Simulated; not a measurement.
# N_Al (0) in a 54-atom cell of AlN (F-43m), part 2 of 2

How does the lattice of AlN (F-43m) respond to N_Al at charge 0, and which states lie at the filling edge? The model is a cell of 54 host atoms with 1 Al taken out and 1 N put in.

Plane-wave PAW DFT, r2SCAN and PBEsol; relaxation and single points of a defect supercell.

So far. Step 2 (Geometry, r2SCAN): Among the atoms that came to bonding distance: N36–N35 1.28 Å (from 1.89).

**3. Single point**

Level of this step: plane-wave PAW DFT, r2SCAN; single point of a neutral defect supercell on the structure relaxed with r2SCAN.

The relaxed structure is kept and the sampling changed to a 2×2×2 shifted mesh. This run also reports how far each state near the gap is spread.

The sampling is now a 2×2×2 shifted mesh.

q0.point/input.yaml

```yaml
crystal:
  checkpoint: "../q0.relax.run"
  host: checkpoint
basis:
  ecutwfc: 500
  xc_grid: 2
hamiltonian:
  xc: r2scan
kpoints:
  mp_grid: { grid: [2, 2, 2], shift: [0.5, 0.5, 0.5] }
scf:
  occupations: { method: fermi_dirac, width: 0.01 }
  max_iter: 80
output:
  forces: true
  eigenvalues: true
  charged_corrections:
    epsilon: 4.64
    static_epsilon: 8.52
    defect_position: [0.333333, 0.666667, 0.666667]
  eigenstates: { localisation: true }
  populations: true
  band_densities: [{ bands: [v1, v1] }, { bands: [c1, c1] }]
  write_density: true
  write_potential: true
  volumetric_format: npy
checkpoint:
  read: "../q0.relax.run"
  write: "../q0.point.run"
  compress: false
  write_wavefunctions: false
  write_every: 100000
```

Launch:

```sh
> dft run input.yaml --threads 4 --pin off --max-ram 7536MiB --backend cpu --events-out ev --progress --plain --runs-dir out
```

Numbers of over 12 decimals in the logs are rounded to 6 here.

The log of the run:

```text
[...]
crystal.checkpoint: the structure is that of <dir>, a `relax` run, at its step 15: its result, under r2scan at a charge of 0 e; 54 atoms read, 0 with a starting moment; crystal.structure_sha256 for this input is
[...]
Crystal: 54 atoms, lattice volume = 563.217 Å³
Basis set: ecut = 500 eV, 14331 PW (Γ), exchange–correlation on 144×144×144 points (8 copies of the dense FFT grid, shifted against one another)
Bands: 163, of which v1, the nominal top of the filled ones, is band 109 counted from 1 (108 counted from 0)
Symmetry: 1 space group operations
[...]
k-points: 4 of 8 (time reversal used)
[...]
Stability of the state it starts from, as read at its close in the unpolarized treatment: not read negative (Ritz values of 1 − χ₀K, real part plus size of imaginary part, from 1.2 to 3.6, by its mixing steps under no symmetry)
[...]
SCF iter   8: F=-24901.841365 eV  HF=-24901.841365 eV  |F-HF|=1.15e-9  |Δ(HF+E_count)|=   1.93e-8  Δρ=2.15e-6  dr2=1.65e-8  dr2_τ=1.94e-9  ethr=4.59e-11  ⟨swp⟩=13.0  Hψ=4145  notcnv=0
SCF 1 converged in 8 iterations: F = -24901.841365 eV  dr2 = 1.65e-8
[...]
SCF converged after 8 iterations
Free energy (F): -24901.841365 eV
[...]
Internal energy: -24901.841365 eV  (E = F + TS)
E sigma→0 (E₀):  -24901.841365 eV
Fermi energy:    8.773478 eV
[...]
--- Forces (eV/Å), atoms counted from 1 ---
  atom   1  Al     0.03648046     0.04396584     0.04335855
  atom   2  N     -0.04679503    -0.04261182    -0.04373645
  [... 2 atoms left out ...]
  atom   5  Al     0.03455339     0.02384393     0.04373289
  [... 11 atoms left out ...]
  atom  17  Al     0.04134092     0.07151594     0.07115492
  atom  18  N     -0.15817158    -0.05379103    -0.05447754
  [... 2 atoms left out ...]
  atom  21  Al     0.04358937     0.02402552     0.03390143
  [... 7 atoms left out ...]
  atom  29  Al     0.07110599     0.04202215     0.07067810
  atom  30  N     -0.05441142    -0.15810331    -0.05486348
  [... 2 atoms left out ...]
  atom  33  Al     0.07195422     0.07224946     0.04170737
  atom  34  N     -0.05396475    -0.05414641    -0.15885587
  atom  35  N      0.03892770     0.03949059     0.03945660
  atom  36  N      0.11997906     0.11985681     0.11908729
  [... 18 atoms left out ...]
  max |Σ_I F_I| component: 5.38e-2 eV/Å
--- Band table (eV) ---
[...]
[... further k-points left out ...]
--- Löwdin populations: 54 sites ---
  site symbol       q [e]
     0     Al      1.8667
     1      N      6.0599
  [... 2 atoms left out ...]
     4     Al      1.8684
  [... 11 atoms left out ...]
    16     Al      1.8687
    17      N      5.9255
  [... 2 atoms left out ...]
    20     Al      1.8684
  [... 7 atoms left out ...]
    28     Al      1.8688
    29      N      5.9255
  [... 2 atoms left out ...]
    32     Al      1.8687
    33      N      5.9254
    34      N      4.9219
    35      N      5.4620
  [... 18 atoms left out ...]
  spilling = 0.008431 (of n_electrons = 218.000000)
--- Band densities, each state counted as filled ---
  window                                       electrons  max residual (eV)  cut levels
  bands: [v1, v1]                               2.000000             1.1e-9           0
  bands: [c1, c1]                               2.000000             2.3e-4           1
```

Elapsed: 48 s, on 4 threads of Arm Neoverse V1, shared host; peak memory 2.5 GiB; 3 min of CPU time.

Under r2SCAN at a 2×2×2 shifted mesh the largest force component on this structure is 0.16 eV/Å, so it isn't at rest in these settings.

States next to the filling edge at the first k-point, on the run's own zero (eigenstates.tsv). The participation number counts the atoms that a state is spread over, of 54; bands count from 0.

```csv
spin,band,energy (eV),occupation,participation,largest share on,share
both,103,6.264,2.00,19.9,N34,0.09
both,104,6.382,2.00,23.7,N16,0.09
both,105,6.383,2.00,23.7,N28,0.08
both,106,7.029,2.00,9.1,N30,0.23
both,107,7.029,2.00,9.1,N34,0.22
both,108,7.632,2.00,6.8,N18,0.20
both,109,9.626,0.00,5.0,N35,0.38
both,110,9.626,0.00,5.0,N35,0.38
both,111,11.649,0.00,47.0,Al23,0.03
both,112,11.879,0.00,47.8,Al11,0.04
both,113,11.880,0.00,47.8,Al15,0.04
```

Under r2SCAN at the first k-point of a 2×2×2 shifted mesh, the highest filled state is spread over 7 of 54 atoms, and the lowest empty one, 1.99 eV above it, is spread over 5 of 54 atoms.

Valence electrons by atom (Löwdin), nearest atoms first, with the excess over far atoms of the same element, which can also hold differences between inequivalent host sites (the log counts sites from 0):

```csv
atom,distance from the centre (Å),electrons,excess
N35,0.40,4.922,-1.139
N36,1.69,5.462,-0.599
N34,2.06,5.925,-0.135
N18,2.06,5.925,-0.135
N30,2.06,5.925,-0.135
Al33,3.06,1.869,-0.002
Al17,3.06,1.869,-0.002
Al29,3.06,1.869,-0.001
```

Smooth density of the highest filled band in the ac plane at fractional y = 0.667, through the centre, with atoms of Al and N within 0.45 Å of it.

Ten steps, logarithmic in the rise over the least value, from '_' (0.00 Å⁻³) to '@' (0.53 Å⁻³), each cell a mean:
```
____________________________________________________
____....______________________________________......
..__..::..____________________________________..::::
::__--==--..__________________________________..::::
::..==++==..__..__..::....______________________..::
..__--++++::::++==::----..________________..______..
____::====::::##%%**::--::__________________________
____..::--::..**@@@@**::..__________________________
______..::::__--**%%##==..__________________________
________......__::==++--..__________________________
__________..............____________________________
____________....::--====--::..______________________
______________..::--++**++--::..____________________
________________..::--====--::..____________________
______________________......________________________
______________________..::::..______________________
______________________..::::::..____________________
________________________..::::....__________________
____________________________..______....____________
____________________....____________....____________
______________________....__________....____________
__________________________________________....______
__________________________________________......____
____________________________________________....____
```
Columns run along a (9.3 Å), rows up along c (9.3 Å). Atoms in or near the plane, at fractional coordinates: Al at (0.00, 0.00), Al at (0.00, 0.33), Al at (0.00, 0.67), Al at (0.33, 0.01), Al at (0.33, 0.34), N at (0.35, 0.68), Al at (0.67, 0.00), Al at (0.67, 0.33), Al at (0.68, 0.66).

Smooth density of the lowest empty band in the ac plane at fractional y = 0.667, through the centre, with atoms of Al and N within 0.45 Å of it.

Values in Å⁻³, 13 rows by 16 columns, each cell a mean:
```
0.00 0.00 0.00 0.00 0.00 0.01 0.01 0.01 0.00 0.00 0.00 0.00 0.00 0.00 0.00 0.00
0.00 0.01 0.00 0.00 0.01 0.01 0.04 0.03 0.01 0.00 0.00 0.00 0.00 0.00 0.00 0.01
0.00 0.02 0.02 0.01 0.09 0.08 0.03 0.06 0.03 0.02 0.00 0.00 0.00 0.00 0.00 0.01
0.00 0.01 0.02 0.01 0.15 0.56 0.25 0.03 0.04 0.03 0.00 0.00 0.00 0.00 0.00 0.00
0.00 0.00 0.00 0.00 0.01 0.09 0.49 0.12 0.01 0.01 0.00 0.00 0.00 0.00 0.00 0.00
0.00 0.00 0.00 0.00 0.00 0.00 0.03 0.04 0.01 0.00 0.00 0.00 0.00 0.00 0.00 0.00
0.00 0.00 0.00 0.00 0.00 0.01 0.02 0.02 0.01 0.00 0.00 0.00 0.00 0.00 0.00 0.00
0.00 0.00 0.00 0.00 0.00 0.00 0.01 0.02 0.01 0.00 0.00 0.00 0.00 0.00 0.00 0.00
0.00 0.00 0.00 0.00 0.00 0.00 0.00 0.01 0.01 0.00 0.00 0.00 0.00 0.00 0.00 0.00
0.00 0.00 0.00 0.00 0.00 0.00 0.00 0.00 0.01 0.01 0.00 0.00 0.00 0.00 0.00 0.00
0.00 0.00 0.00 0.00 0.00 0.00 0.00 0.00 0.00 0.00 0.00 0.00 0.00 0.00 0.00 0.00
0.00 0.00 0.00 0.00 0.00 0.00 0.00 0.00 0.00 0.00 0.00 0.00 0.00 0.00 0.00 0.00
0.00 0.00 0.00 0.00 0.00 0.00 0.00 0.00 0.00 0.00 0.00 0.00 0.00 0.00 0.00 0.00
```
Columns run along a (9.3 Å), rows up along c (9.3 Å). Atoms in or near the plane, at fractional coordinates: Al at (0.00, 0.00), Al at (0.00, 0.33), Al at (0.00, 0.67), Al at (0.33, 0.01), Al at (0.33, 0.34), N at (0.35, 0.68), Al at (0.67, 0.00), Al at (0.67, 0.33), Al at (0.68, 0.66).

Valence density in the ac plane at fractional y = 0.667, through the centre, with atoms of Al and N within 0.45 Å of it. It is the smooth field of the valence electrons, not physical close to the nuclei.

Values in e/Å³, 13 rows by 16 columns, each cell a mean:
```
0.1 0.1 0.1 0.1 0.1 0.1 0.1 0.2 0.2 0.1 0.1 0.1 0.2 0.2 0.2 0.1
0.5 0.5 0.2 0.1 0.1 0.3 0.4 0.2 0.1 0.1 0.2 0.5 0.4 0.2 0.1 0.2
0.6 1.0 0.5 0.2 0.4 0.8 1.3 1.0 0.3 0.1 0.3 0.8 1.2 0.6 0.2 0.2
0.2 0.5 0.5 0.2 1.0 2.7 2.2 1.2 0.6 0.2 0.1 0.4 0.9 0.7 0.3 0.1
0.1 0.1 0.2 0.1 0.3 1.8 2.1 0.7 0.2 0.2 0.1 0.1 0.2 0.3 0.2 0.1
0.3 0.3 0.2 0.1 0.1 0.2 0.4 0.3 0.1 0.1 0.2 0.3 0.3 0.1 0.1 0.2
0.5 1.0 0.6 0.2 0.1 0.2 0.4 0.5 0.2 0.1 0.2 0.7 1.0 0.5 0.2 0.2
0.3 0.9 1.0 0.5 0.2 0.2 0.6 1.0 0.7 0.2 0.2 0.5 1.1 0.9 0.4 0.1
0.1 0.3 0.4 0.3 0.1 0.1 0.2 0.4 0.4 0.2 0.1 0.1 0.3 0.4 0.3 0.1
0.2 0.2 0.1 0.1 0.1 0.2 0.2 0.2 0.1 0.1 0.2 0.2 0.2 0.1 0.1 0.1
0.5 0.8 0.4 0.1 0.1 0.4 0.7 0.5 0.2 0.1 0.2 0.6 0.7 0.3 0.1 0.2
0.4 1.1 1.1 0.4 0.2 0.3 1.0 1.2 0.6 0.2 0.2 0.7 1.3 0.8 0.3 0.1
0.1 0.4 0.6 0.4 0.1 0.1 0.4 0.6 0.5 0.2 0.1 0.2 0.6 0.6 0.3 0.1
```
Columns run along a (9.3 Å), rows up along c (9.3 Å). Atoms in or near the plane, at fractional coordinates: Al at (0.00, 0.00), Al at (0.00, 0.33), Al at (0.00, 0.67), Al at (0.33, 0.01), Al at (0.33, 0.34), N at (0.35, 0.68), Al at (0.67, 0.00), Al at (0.67, 0.33), Al at (0.68, 0.66).

**4. Single point on the relaxed structure, PBEsol**

PBEsol on the same structure is run to see how far the result rests on the functional, though not on the errors that semilocal functionals share.

q0.pbesol/input.yaml

```yaml
crystal:
  checkpoint: "../q0.relax.run"
  host: checkpoint
basis:
  ecutwfc: 420
  xc_grid: 2
hamiltonian:
  xc: pbesol
kpoints:
  mp_grid: { grid: [2, 2, 2], shift: [0.5, 0.5, 0.5] }
scf:
  occupations: { method: fermi_dirac, width: 0.01 }
  max_iter: 80
output:
  forces: true
  eigenvalues: true
  charged_corrections:
    epsilon: 4.64
    static_epsilon: 8.52
    defect_position: [0.333333, 0.666667, 0.666667]
checkpoint:
  write: "../q0.pbesol.run"
  compress: false
  write_wavefunctions: false
  write_every: 100000
```

The log of the run:

```text
[...]
Crystal: 54 atoms, lattice volume = 563.217 Å³
Basis set: ecut = 420 eV, 10969 PW (Γ), exchange–correlation on 128×128×128 points (8 copies of the dense FFT grid, shifted against one another)
Bands: 163, of which v1, the nominal top of the filled ones, is band 109 counted from 1 (108 counted from 0)
Symmetry: 1 space group operations
[...]
k-points: 4 of 8 (time reversal used)
[...]
SCF iter   1: F=—  HF=-24304.327883 eV  |F-HF|=—  |Δ(HF+E_count)|=         —  Δρ=1.05e-2  dr2=7.02e-1  ethr=1.77e-3  ⟨swp⟩=6.0  Hψ=2989  notcnv=0  defer=97
[...]
SCF iter   3: F=—  HF=-24304.132639 eV  |F-HF|=—  |Δ(HF+E_count)|=   2.47e-2  Δρ=8.57e-4  dr2=7.32e-3  ethr=4.80e-5  ⟨swp⟩=2.0  Hψ=800  notcnv=0  defer=44
[...]
Internal energy: -24304.131332 eV  (E = F + TS)
E sigma→0 (E₀):  -24304.131332 eV
Fermi energy:    8.709642 eV
[...]
--- Forces (eV/Å), atoms counted from 1 ---
  atom   1  Al     0.03595783     0.05020471     0.05196100
  atom   2  N     -0.04130368    -0.04204918    -0.04212373
  [... 2 atoms left out ...]
  atom   5  Al     0.05696406    -0.00123335     0.08192479
  [... 11 atoms left out ...]
  atom  17  Al     0.03414907     0.02940055     0.03121931
  atom  18  N     -0.25226547     0.06477339     0.06394890
  [... 2 atoms left out ...]
  atom  21  Al     0.08141284    -0.00076973     0.05656697
  [... 7 atoms left out ...]
  atom  29  Al     0.03033468     0.03334907     0.03059345
  atom  30  N      0.06429248    -0.25233398     0.06376949
  [... 2 atoms left out ...]
  atom  33  Al     0.03142561     0.03020917     0.03520027
  atom  34  N      0.06435261     0.06427822    -0.25288687
  atom  35  N     -0.15394591    -0.15332528    -0.15354779
  atom  36  N      0.15742412     0.15749515     0.15650424
  [... 18 atoms left out ...]
  max |Σ_I F_I| component: 8.30e-5 eV/Å
--- Band table (eV) ---
[...]
[... further k-points left out ...]
[key lines of the parts left out:]
SCF converged after 7 iterations
Free energy (F): -24304.131332 eV
```

Run time: 17 s. Hardware: 4 threads; peak memory 1.8 GiB.

Under PBEsol at a 2×2×2 shifted mesh the largest force component on this structure is 0.25 eV/Å, so it isn't at rest in these settings. Filled and empty levels lie 1.10 eV apart.

From the caveats of place-levels on the r2SCAN run of this state at a 2×2×2 shifted mesh, each cut to its opening words:

- charge 0: its alignment with the host at atomic sites is doubtful: the mean over the far sites moves by +0.0650 eV from their farther parts to their nearer, more than [...]
- charge 0: its sublattices stand up to 0.0059 Å off the host's, which by the two runs' forces adds about -0.02 eV to its energy against the host's, and moves the band [...]

At this level the gap is 1.10 eV on the k-mesh of the self-consistent run, which can miss the band edges.

**5. What came out**

```
charge                                                                 : 0
total moment                                                           : none, the run has no spin polarisation
energy gained in the first finished relaxation of this state as set up : 2.12 eV, from the randomly displaced start
largest displacement from the ideal sites (r2SCAN)                     : 0.40 Å
neighbours of N35 (r2SCAN)                                             : N 1.28, N 2.22, N 2.22, N 2.22, Al 2.84, Al 2.84, Al 2.84 Å
move of N35 off its site                                               : 0.40 Å
highest filled state at the first k-point                              : spread over 7 of 54 atoms
lowest empty state at the first k-point                                : 1.99 eV above it, spread over 5 of 54 atoms
```

**Reading.** At charge 0 the cell relaxes by 2.12 eV from its start (a figure that depends in part on that start) in its first finished relaxation; after the last one (r2SCAN) atoms stand up to 0.40 Å from the ideal sites; at the first k-point the highest filled state is spread over 7 of 54 atoms and the lowest empty one lies 1.99 eV above it. place-levels (r2SCAN) holds charge 0 at 0 μB, and puts (0/−1) at 2.60 eV above the valence top, with a gap of 3.93 eV. The energy fell by 2.117 eV from the randomly displaced start; against the sites as typed, N35 ends farthest off, by 0.40 Å, once the mean shift is taken out. Under r2SCAN at a 2×2×2 shifted mesh the largest force component on this structure is 0.16 eV/Å, so it isn't at rest in these settings. Limits: r2SCAN makes the gap too small and tends to spread out bound carriers; force components of up to 0.16 eV/Å remain in a run at the final settings.

[Logs are printed without paths, hosts, clocks, repeated set-up lines and the standing remarks that a program may print on its own settings, such as how far it seeks lower states.]

[Hosts, paths, dates, database ids (printed as entryN), source tags and the programs' standing remarks are cut or masked in the printed files.]

[A defect's name tells the site on which it was built; relaxed atoms can leave that site.]

[For some hosts the program warned that the k-mesh of the response run may be too coarse for force constants and the static dielectric constant; such warnings are not shown here.]
